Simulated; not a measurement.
**What other settings do to the phonons of ZnSe (Stilleite, F-43m)**

Aim: a phonon run on ZnSe (Stilleite, F-43m) at the usual settings, then tests of other inputs against it.

Calculated with an electronic-structure code; DFT LDA, scalar-relativistic, plane waves, norm-conserving pseudopotentials.

### Step 1. Set-up

The structure is cubic, space group F-43m (No. 216). The conventional cell has a = 5.567 Å, b = 5.567 Å, c = 5.567 Å, α = 90.00°, β = 90.00°, γ = 90.00°. Nearest to Zn lie 4 Se at 2.41 Å. Nearest to Se lie 4 Zn at 2.41 Å. Farther neighbours and most contacts between anions are not listed.

Structure file:

```cif
data_structure
_symmetry_space_group_name_H-M 'F-43m'
_symmetry_Int_Tables_number 216
_cell_length_a 5.5667
_cell_length_b 5.5667
_cell_length_c 5.5667
_cell_angle_alpha 90.000
_cell_angle_beta 90.000
_cell_angle_gamma 90.000
_cell_volume 172.50
loop_
_atom_site_label
_atom_site_type_symbol
_atom_site_symmetry_multiplicity
_atom_site_Wyckoff_symbol
_atom_site_fract_x
_atom_site_fract_y
_atom_site_fract_z
_atom_site_occupancy
Zn1 Zn 4 a 0.00000 0.00000 0.00000 1
Se1 Se 4 d 0.25000 0.25000 0.75000 1
```

### Step 2. Linear response at the zone centre

The cell comes from relaxations at this level that are not shown. The zone centre comes first: it holds the modes that light can see, as far as symmetry allows. The response to a homogeneous field gives the Born charges and the dielectric tensor, and its change with displacement the Raman tensors.

input.yaml

```yaml
crystal:
  lattice:
    - [0.0, 2.7833494746, 2.7833494746]
    - [2.7833494746, 0.0, 2.7833494746]
    - [2.7833494746, 2.7833494746, 0.0]
  atoms:
    - { symbol: Zn, position: [0.0, 0.0, 0.0] }
    - { symbol: Se, position: [0.25, 0.25, 0.25] }
kpoints:
  mp_grid: { grid: [8, 8, 8] }
hamiltonian:
  xc: lda
  pseudopotentials: { kind: nc }
scf:
  occupations: { method: fixed }
output:
  eigenvalues: true
phonons:
  method: dfpt
  dielectric: true
  rigid_motions: translations
  raman: true
```

The run is started by

```console
$ dft run input.yaml --threads 4 --pin off --max-ram 7168MiB --backend cpu --events-out ev --progress --plain --runs-dir out
```

The program printed:

```text
Engine: dft, aarch64-unknown-linux-gnu
Pseudopotentials: kind: nc
Pseudopotential: Zn, nc, valence charge 20, recommended cutoff 1142.878222 eV (normal), Zn.nc.paw (PseudoDojo's, or run here from an input of PseudoDojo's: the run reads no file of this project's for it)
Pseudopotential: Se, nc, valence charge 16, recommended cutoff 1170.089609 eV (normal), Se.nc.paw (PseudoDojo's, or run here from an input of PseudoDojo's: the run reads no file of this project's for it)
Functional definition: SPW92
  exchange = slater_x
  correlation = pw_c
Crystal: 2 atoms, lattice volume = 43.125 Å³
Basis set: ecut = 1170.089609 eV, 3839 PW (Γ), exchange–correlation on 90×90×90 points (8 copies of the dense FFT grid, shifted against one another)
Bands: 22, of which v1, the nominal top of the filled ones, is band 18 counted from 1 (17 counted from 0)
Symmetry: 24 space group operations
k-points: 95 of 512 (irreducible under 4 space group operations, time reversal used)
Non-local potential: Zn, projectors of the file, l = 0: 2, l = 1: 2, l = 2: 2
Non-local potential: Se, projectors of the file, l = 0: 2, l = 1: 2, l = 2: 2
Initial density: superposition of atomic densities (chi_scale 0.1, normalization cell, long waves kept (reshape's long-wave potential 0.00 eV rms))
Initial wavefunctions: pseudopotential atomic-orbital guess
Functional: x = slater, c = lda
SCF iter   1: F=—  HF=-8985.107151 eV  |F-HF|=—  |Δ(HF+E_count)|=         —  Δρ=9.47e-2  dr2=3.10e0  ethr=3.10e-3  ⟨swp⟩=4.7  Hψ=8171  notcnv=0  defer=182
preconditioner: auto → none  [insulator: Δε(μ)=0.972 eV  Ē_g=13.443 eV  n_scr=14 (ndim 8)  ℏωp=24.0 eV  f_vac=0.113  ε∞_Penn≈4.2]
SCF iter   2: F=—  HF=-8984.019475 eV  |F-HF|=—  |Δ(HF+E_count)|=    1.09e0  Δρ=3.40e-2  dr2=3.37e-1  ethr=3.10e-3  ⟨swp⟩=3.1  Hψ=5571  notcnv=0  defer=136
SCF iter   3: F=—  HF=-8983.913051 eV  |F-HF|=—  |Δ(HF+E_count)|=   1.06e-1  Δρ=1.07e-2  dr2=2.22e-2  ethr=9.35e-4  ⟨swp⟩=3.0  Hψ=3710  notcnv=0  defer=182
SCF iter   4: F=—  HF=-8983.905946 eV  |F-HF|=—  |Δ(HF+E_count)|=   7.11e-3  Δρ=3.00e-3  dr2=1.74e-3  ethr=6.18e-5  ⟨swp⟩=2.8  Hψ=4280  notcnv=0  defer=182
SCF iter   5: F=—  HF=-8983.905303 eV  |F-HF|=—  |Δ(HF+E_count)|=   6.43e-4  Δρ=6.94e-4  dr2=5.86e-5  ethr=4.82e-6  ⟨swp⟩=2.1  Hψ=3876  notcnv=0  defer=182
SCF iter   6: F=—  HF=-8983.905283 eV  |F-HF|=—  |Δ(HF+E_count)|=   2.05e-5  Δρ=1.41e-4  dr2=4.61e-6  ethr=1.63e-7  ⟨swp⟩=3.0  Hψ=3824  notcnv=0  defer=182
SCF iter   7: F=—  HF=-8983.905255 eV  |F-HF|=—  |Δ(HF+E_count)|=   2.79e-5  Δρ=3.18e-5  dr2=2.45e-7  ethr=1.28e-8  ⟨swp⟩=2.0  Hψ=2600  notcnv=0  defer=111
SCF iter   8: F=—  HF=-8983.905454 eV  |F-HF|=—  |Δ(HF+E_count)|=   1.99e-4  Δρ=1.79e-6  dr2=5.11e-10  ethr=6.79e-10  ⟨swp⟩=2.0  Hψ=2850  notcnv=0  defer=54
SCF iter   9: F=-8983.905454 eV  HF=-8983.905454 eV  |F-HF|=1.09e-11  |Δ(HF+E_count)|=  9.09e-12  Δρ=2.31e-7  dr2=9.12e-12  ethr=1.00e-12  ⟨swp⟩=8.7  Hψ=13575  notcnv=0
SCF 1 converged in 9 iterations: F = -8983.905454 eV  dr2 = 9.12e-12
DFPT response loops at Γ: preconditioner auto → none (the input reference at scf.mixing.eps_inf says where Resta's filter doesn't serve); β = 0.50; Broyden in place of MSR1
── the response to a field inside a basis, on 10×10×10 k-points: an SCF that follows is theirs, and a resumed run solves both again ──
Bands: 19, of which v1, the nominal top of the filled ones, is band 18 counted from 1 (17 counted from 0)
k-points: 110
Initial density: handed on by an earlier stage of this run
Initial wavefunctions: pseudopotential atomic-orbital guess (no wavefunctions were taken with the density)
Eigensolver: Dense (110 Hₖ)
SCF iter   1: F=—  HF=-8983.892742 eV  |F-HF|=—  |Δ(HF+E_count)|=         —  Δρ=1.73e-4  dr2=2.50e-6  ethr=1.00e-1
preconditioner: auto → none  [insulator: Δε(μ)=1.282 eV  Ē_g=9.694 eV  n_scr=14 (ndim 8)  ℏωp=24.0 eV  f_vac=0.157  ε∞_Penn≈7.1]
SCF iter   2: F=—  HF=-8983.892742 eV  |F-HF|=—  |Δ(HF+E_count)|=   4.11e-7  Δρ=8.28e-5  dr2=3.40e-7  ethr=6.93e-9
SCF iter   3: F=—  HF=-8983.892742 eV  |F-HF|=—  |Δ(HF+E_count)|=   2.78e-7  Δρ=2.09e-5  dr2=3.45e-8  ethr=9.45e-10
SCF iter   4: F=—  HF=-8983.892743 eV  |F-HF|=—  |Δ(HF+E_count)|=   1.67e-8  Δρ=4.55e-6  dr2=3.39e-9  ethr=9.57e-11
SCF iter   5: F=—  HF=-8983.892743 eV  |F-HF|=—  |Δ(HF+E_count)|=  5.89e-10  Δρ=1.16e-6  dr2=1.69e-10  ethr=9.42e-12
SCF iter   6: F=-8983.892743 eV  HF=-8983.892743 eV  |F-HF|=3.64e-12  |Δ(HF+E_count)|=  2.18e-11  Δρ=1.59e-7  dr2=2.49e-12  ethr=1.00e-12
SCF 1 converged in 6 iterations: F = -8983.892743 eV  dr2 = 2.49e-12
DFPT response loops at Γ: mixed as the last ones told, above
DFPT response loops at Γ: mixed as the last ones told, above
WARN: field response: ε∞ stands inside a basis, on 10×10×10 points; the force constants stand on the 8×8×8 k-mesh, whose period is 10.64 times the interband length at k = (0.0000, 0.0000, 0.0000), direct gap 1.249 eV, under 14: take them and everything formed from them as unconverged, and compare with a denser kpoints.mp_grid
SCF converged after 9 iterations
Free energy (F): -8983.905454 eV
Harris-Foulkes:  -8983.905454 eV  (|F-HF|=1.09e-11)
Internal energy: -8983.905454 eV  (E = F + TS)
E sigma→0 (E₀):  -8983.905454 eV
Fermi energy:    8.915196 eV
--- Per-component energies (eV) ---
  E_band       = -983.097762
  E_kinetic    = 4639.621343
  E_local      = -8464.252974  (includes V_loc(G=0)·N_el)
  E_nonlocal   = -2692.359625
  E_hartree    = 3339.501050
  E_xc         = -1252.564284
  E_vxc        = -1145.108435  (∫ρ·V_xc dr)
  E_ewald      = -4553.850965
  E_smearing   = -0.000000  (= −TS)
  E_closure    = 0.000000  (closes the sum)
  Σ components = -8983.905454   (vs F -8983.905454, Δ=0.00e0)
--- Band table (eV; the first three rows and the last of 95) ---
  k-point 0: bands = [... 14 lower, 2.4732, 8.9152, 8.9152, 8.9152, 10.1646, 14.6175, 14.6175, 14.6175]
  k-point 1: bands = [... 14 lower, 2.4714, 7.5007, 8.7457, 8.7457, 11.1912, 14.5712, 14.8910, 14.8910]
  k-point 2: bands = [... 14 lower, 2.4729, 5.6615, 8.3875, 8.3875, 11.6109, 15.2877, 15.2877, 15.4774]
  k-point 94: bands = [... 14 lower, 2.8186, 3.9001, 5.8922, 5.9594, 14.2674, 14.6104, 15.8515, 16.4819]
--- Phonons (Γ-DFPT): 2 representative perturbations + reference, on 95 of 512 k-points (Σ response iterations 6) ---
  k mesh reduced under 4 symmetry operations, with k and −k counted as one. Each operation leaves every solved perturbation unchanged. A smaller set is not considered because the run solves the response to a homogeneous field
  ASR residual: 4.065e-4 → 0.000e0 eV/Å²; symmetrization residual: 1.983e-5 eV/Å²
  ASR residual per site (eV/Å²): 3.26e-4 4.06e-4
  Γ frequencies (cm⁻¹): 0.00 0.00 0.00 218.63 218.63 218.63
  ε∞ (high-frequency dielectric tensor):
        7.523297     0.000000     0.000000
        0.000000     7.523297     0.000000
        0.000000     0.000000     7.523297
  ε⁰ (static dielectric tensor: ions relaxed, cell fixed):
       10.107349    -0.000000    -0.000000
       -0.000000    10.107349    -0.000000
       -0.000000    -0.000000    10.107349
  ε⁰ − ε∞ (ionic part):
        2.584052    -0.000000    -0.000000
       -0.000000     2.584052    -0.000000
       -0.000000    -0.000000     2.584052
  softest optical mode at Γ: 218.63 cm⁻¹; the repairs (sum rule, projections) moved no ω² at Γ by more than (1.38 cm⁻¹)²
  Born effective charges Z* (e; rows j = field, columns β = displacement):
    site 0:
         1.96768   -0.00000   -0.00000
        -0.00000    1.96768    0.00000
        -0.00000    0.00000    1.96768
    site 1:
        -1.96768    0.00000    0.00000
         0.00000   -1.96768   -0.00000
         0.00000   -0.00000   -1.96768
  Z* charge neutrality: 1.939e-4 e pre-enforcement
  solved inside a basis spanned on kpoints, on 10×10×10 k-points transformed towards the longest dipole: ε∞ is read to err by 2.0e-2, Z* by 2.1e-2 e (field_mesh: kpoints solves on kpoints); Z* is corrected for what the basis lacks
  Raman tensors (in the event stream and the table raman_tensors.tsv): an entry may err by 9.9e-3 Å², one of the second-order susceptibility by 6.3e-1 pm/V (basis, points and sum rule); their sum over the sites missed zero by 7.125e-5 Å² ahead of its enforcement
  optical modes at Γ without the LO–TO term, one row a degenerate level:
      ω (cm⁻¹)  modes    IR ((D/Å)²/amu)  static Raman (Å⁴/amu)  depolarisation
        218.63      3             7.4920                 1.5969           0.750
  optical modes at Γ + LO–TO along q̂ = [1.0000, 0.0000, 0.0000]:
      ω (cm⁻¹)  modes    IR ((D/Å)²/amu)  static Raman (Å⁴/amu)  depolarisation
        218.63      2             4.9947                 1.0646           0.750
        253.41      1             2.4973                17.8624           0.750
  optical modes at Γ + LO–TO along q̂ = [0.0000, 1.0000, 0.0000]:
      ω (cm⁻¹)  modes    IR ((D/Å)²/amu)  static Raman (Å⁴/amu)  depolarisation
        218.63      2             4.9947                 1.0646           0.750
        253.41      1             2.4973                17.8624           0.750
  optical modes at Γ + LO–TO along q̂ = [0.0000, 0.0000, 1.0000]:
      ω (cm⁻¹)  modes    IR ((D/Å)²/amu)  static Raman (Å⁴/amu)  depolarisation
        218.63      2             4.9947                 1.0646           0.750
        253.41      1             2.4973                17.8624           0.750
```

The job ended after 9.8 min (4 threads of Arm Neoverse N1, shared host; peak memory 1.7 GiB).

The column dr2 measures how far the density is from self-consistency, as an energy; F and HF (Harris–Foulkes) agree once it is small.

Numbers from this step:

- gap on the k-mesh: 1.249 eV
- volume per atom: 21.56 Å³
- sum-rule residual before enforcement: 4.06e-4 eV/Å²
- miss of the charge sum rule: 1.94e-4 e
- estimated error of the dielectric tensor: 0.02016
- estimated error of the Born charges: 0.02067 e
- point group: -43m
- highest optical mode at the zone centre (no LO-TO term): 218.6 cm⁻¹
- lowest optical zone-centre mode: 218.6 cm⁻¹
- mean high-frequency dielectric constant: 7.523
- largest Born charge (third of the trace): 1.968 e
- mean static dielectric constant: 10.11
- top of the zone-centre spectrum with the field: 253.4 cm⁻¹

Without the LO-TO term. Patterns of degenerate modes are one choice out of their space. The modes at Γ (shares of kinetic energy by element, %):

```csv
mode,frequency (cm⁻¹),symmetry,Zn %,Se %
1,0.0,acoustic,45,55
2,0.0,acoustic,45,55
3,0.0,acoustic,45,55
4,218.6,T2,55,45
5,218.6,T2,55,45
6,218.6,T2,55,45
```

Displacements in mode 5 (218.6 cm⁻¹), the largest set to 1:
```
Zn1  0.00  1.00 -0.25
Se2  0.00 -0.83  0.21
```

Before it was imposed, the acoustic sum rule was missed by 4.1e-4 eV/Å² and the charge sum rule by 1.9e-4 e. Small misses are needed for a sound result but don't prove that mesh and cutoff are converged. The lowest optical mode is real, 219 cm⁻¹.

The log warns of the k mesh: “the force constants stand on the 8×8×8 k-mesh, whose period is 10.64 times the interband length at k = (0.0000, 0.0000, 0.0000), direct gap 1.249 eV, under 14: take them and everything formed from them as unconverged”.

### Step 3. Phonons on a q mesh

Stability and thermal properties need the whole zone. Linear response on a 4×4×4 q mesh gives force constants as far as a supercell of that size would, and the tensors from the zone-centre run are typed in so that the long-range dipole term is interpolated apart.

input.yaml, the sections that differ from step 2:

```yaml
phonons:
  method: dfpt
  qmesh: [4, 4, 4]
  temperatures: { t_max: 1000, t_step: 50 }
  qpath:
    path:
      - [[0.0, 0.0, 0.0], [-0.5, -0.5, 0.0], [-0.375, -0.375, 0.25]]
      - [[-0.375, 0.0, 0.375], [0.0, 0.0, 0.0], [0.0, 0.0, 0.5], [-0.5, -0.25, 0.25], [-0.5, -0.5, 0.0]]
    npoints: 10
  non_analytic_term:
    high_frequency_dielectric_tensor: [[7.5233, 0.0, 0.0], [0.0, 7.5233, 0.0], [0.0, 0.0, 7.5233]]
    born_effective_charges:
      - { species: Zn, tensor: [[1.9677, 0.0, 0.0], [0.0, 1.9677, 0.0], [0.0, 0.0, 1.9677]] }
      - { species: Se, tensor: [[-1.9677, 0.0, 0.0], [0.0, -1.9677, 0.0], [0.0, 0.0, -1.9677]] }
    source: "zone-centre run at this cell"
# crystal, kpoints, hamiltonian, scf, output: as in step 2
```

The program printed:

```text
Warning: phonons: the dynamical matrix that this run interpolates holds no multipole term above the dipole-dipole one, and a site of this crystal is no centre of inversion, so its interpolated transverse optical and acoustic branches and sound speeds can stay off near Gamma, and the density of states and the thermodynamics with them. What a run solves at a wave vector of phonons.qpoints, Gamma apart, where the deck admits one, is free of this, and under fd what a larger phonons.supercell samples
[...]
Crystal: 2 atoms, lattice volume = 43.125 Å³
Basis set: ecut = 1170.089609 eV, 3839 PW (Γ), exchange–correlation on 90×90×90 points (8 copies of the dense FFT grid, shifted against one another)
Bands: 22, of which v1, the nominal top of the filled ones, is band 18 counted from 1 (17 counted from 0)
Symmetry: 24 space group operations
k-points: 29 of 512 (time reversal used)
[...]
SCF iter   1: F=—  HF=-8985.107136 eV  |F-HF|=—  |Δ(HF+E_count)|=         —  Δρ=9.47e-2  dr2=3.10e0  ethr=3.10e-3  ⟨swp⟩=4.8  Hψ=2502  notcnv=0  defer=53
[...]
SCF iter   9: F=-8983.905454 eV  HF=-8983.905454 eV  |F-HF|=7.28e-12  |Δ(HF+E_count)|=  2.36e-11  Δρ=2.27e-7  dr2=8.93e-12  ethr=1.00e-12  ⟨swp⟩=6.8  Hψ=4232  notcnv=0
SCF 1 converged in 9 iterations: F = -8983.905454 eV  dr2 = 8.93e-12
NSCF: frozen V_eff on 29 k-points
[...]
DFPT response loops at q = (0, 0, 0) (fractional): preconditioner auto → none (the input reference at scf.mixing.eps_inf says where Resta's filter doesn't serve); β = 0.50; Broyden in place of MSR1
[...]
SCF converged after 9 iterations
Free energy (F): -8983.905454 eV
[...]
Internal energy: -8983.905454 eV  (E = F + TS)
E sigma→0 (E₀):  -8983.905454 eV
Fermi energy:    8.915196 eV
[...]
--- Band table (eV; the first three rows and the last of 29) ---
  k-point 0: bands = [... 14 lower, 2.4732, 8.9152, 8.9152, 8.9152, 10.1646, 14.6175, 14.6175, 14.6175]
  k-point 1: bands = [... 14 lower, 2.4714, 7.5007, 8.7457, 8.7457, 11.1912, 14.5712, 14.8910, 14.8910]
  k-point 2: bands = [... 14 lower, 2.4729, 5.6615, 8.3875, 8.3875, 11.6109, 15.2877, 15.2877, 15.4774]
  k-point 28: bands = [... 14 lower, 2.8186, 3.9001, 5.8922, 5.9594, 14.2674, 14.6104, 15.8515, 16.4819]
--- Phonons (Γ-DFPT): 2 representative perturbations + reference (Σ response iterations 6) ---
  ASR residual: 3.609e-4 → 0.000e0 eV/Å²; symmetrization residual: 1.713e-4 eV/Å²
  ASR residual per site (eV/Å²): 3.61e-4 2.81e-4
  Γ frequencies (cm⁻¹): 0.00 0.00 0.00 218.62 218.62 218.62
--- Phonons (arbitrary-q DFPT): 8 irreducible q on the 4×4×4 mesh ---
  q = [0.0000, 0.0000, 0.0000] (star 1, of the zone-centre solve; hermiticity 5.45e-5, symmetrization 1.12e-14): -0.00 0.00 0.00 218.62 218.62 218.62
  q = [0.0000, 0.0000, 0.2500] (star 8, 2 solved perturbations on 288 of 512 k-point pairs; hermiticity 2.28e-6, symmetrization 1.21e-12, the responses' own estimated error 1.5e-4 eV/Å²): 43.97 43.97 115.68 218.99 218.99 242.71
[...]
q = [0.0000, 0.2500, 0.2500] (star 6, 4 solved perturbations in 528 linear systems a pass and spin channel, the states on 164 of 512 k-point pairs; hermiticity 1.91e-6, symmetrization 4.97e-13, the responses' own estimated error 1.4e-4 eV/Å²): 61.06 61.06 118.48 219.46 219.46 243.70
[...]
sum rule: each row above includes the acoustic sum rule's correction from the zone centre's row sums; it moved no ω² by more than (1.23 cm⁻¹)²
  mesh force constants: q→R imaginary residual 1.76e-18; ASR residual 3.609e-4 → 0.000e0 eV/Å²; symmetrization residual 2.887e-15 eV/Å²
  interpolated dispersion: 63 rows × 6 modes
  density of states and harmonic sums: on the 20×20×20 q-mesh, interpolated from the force constants of a 4×4×4 supercell (with the dipole–dipole term of supplied tensors)
  largest difference from the sums on the solved wave vectors: F 1.12e-2 eV, S 1.52e-5 and C_V 4.00e-6 eV/K
  zero-point energy: 0.059576 eV/cell   skipped modes (ω ≤ 0): 3   left out of the sums: 6.25e-5 of the cell's modes: C_V's classical limit lies that fraction below 3 k_B per atom; for a crystal, a wire or a layer, F and S can be off by more, and a phonons.interpolated_qmesh denser along its periods is the remedy for the sampling
```

Run time: 11 min. Hardware: 4 threads; peak memory 3.6 GiB; 38 min of CPU time.

Numbers from this step:

```yaml
sum_rule_residual_before_enforcement: 3.61e-4 eV/Å²
lowest_frequency_on_the_path: 0 cm⁻¹
highest_frequency_on_the_path_or_at_a_solved_wavevector: 253.4 cm⁻¹
mean_frequency: 160.2 cm⁻¹
debye_temperature_second_moment: 325 K
logarithmic_mean_frequency: 140.4 cm⁻¹
lowest_mode_on_the_q_mesh_acoustic_modes_at_gamma_apart: 43.97 cm⁻¹
zero_point_energy_per_atom: 29.79 meV
heat_capacity_at_300_k: 23.55 J/(mol atoms K)
vibrational_entropy_at_300_k: 35.53 J/(mol atoms K)
```

Frequencies (cm⁻¹) solved at each irreducible wavevector; negative means imaginary. Frequencies by wavevector, by row:

```csv
q in reciprocal lattice units,star,mode 1,mode 2,mode 3,mode 4,mode 5,mode 6
0 0 0,1,0,0,0,218.6,218.6,218.6
0 0 0.25,8,44,44,115.7,219,219,242.7
0 0 -0.5,4,54,54,175.1,220.7,220.7,221.1
0 0.25 0.25,6,61.1,61.1,118.5,219.5,219.5,243.7
0 0.25 -0.5,24,67.2,88.3,163,213.3,221.2,232.5
0 0.25 -0.25,12,61.7,88.8,146.6,215.2,219.1,236.3
0 -0.5 -0.5,3,70.1,70.1,199.9,205.4,223.7,223.7
0.25 -0.5 -0.25,6,84.3,94.8,185.6,186,225.2,234.8
```

Symmetry leaves 8 wavevectors to solve. The lowest mode among them, the acoustic zeros apart, lies at q = (0, 0, 0.25) and is real, 44.0 cm⁻¹.

### Step 4. Test: finite displacements in the unit cell alone

The change under test: finite displacements in the unit cell alone. Against the base run the input also has no typed dielectric and Born tensors and a cap on SCF iterations.

input.yaml, the sections that differ from step 3:

```yaml
scf:
  occupations: { method: fixed }
  max_iter: 80
phonons:
  method: fd
# crystal, kpoints, hamiltonian, output: as in step 3
```

The program printed:

```text
Error: invalid value for `phonons.supercell`: required by the finite-displacement method on a deck with neither qmesh nor qpoints — the diagonal repeat sets the real-space truncation of the force constants; set supercell: [n1, n2, n3], or qmesh: [n1, n2, n3] to solve the wavevectors of that mesh each in its own smallest supercell, or method: dfpt for the supercell-free response
```

Wall time 0.03 s (4 threads); peak memory 0.15 GiB.

The program refused the input before any cycle.

The program's message: “Error: invalid value for `phonons.supercell`: required by the finite-displacement method on a deck with neither qmesh nor qpoints — the diagonal repeat sets the real-space truncation of the force cons …”

The fault put into the input: finite displacements without a supercell.

(Continued in part 2 of 2.)

[Logs are printed without paths, hosts, clocks, repeated set-up lines and the standing remarks that a program may print on its own settings, such as how far it seeks lower states.]

[Hosts, paths, dates, database ids (printed as entryN), source tags and the programs' standing remarks are cut or masked in the printed files.]
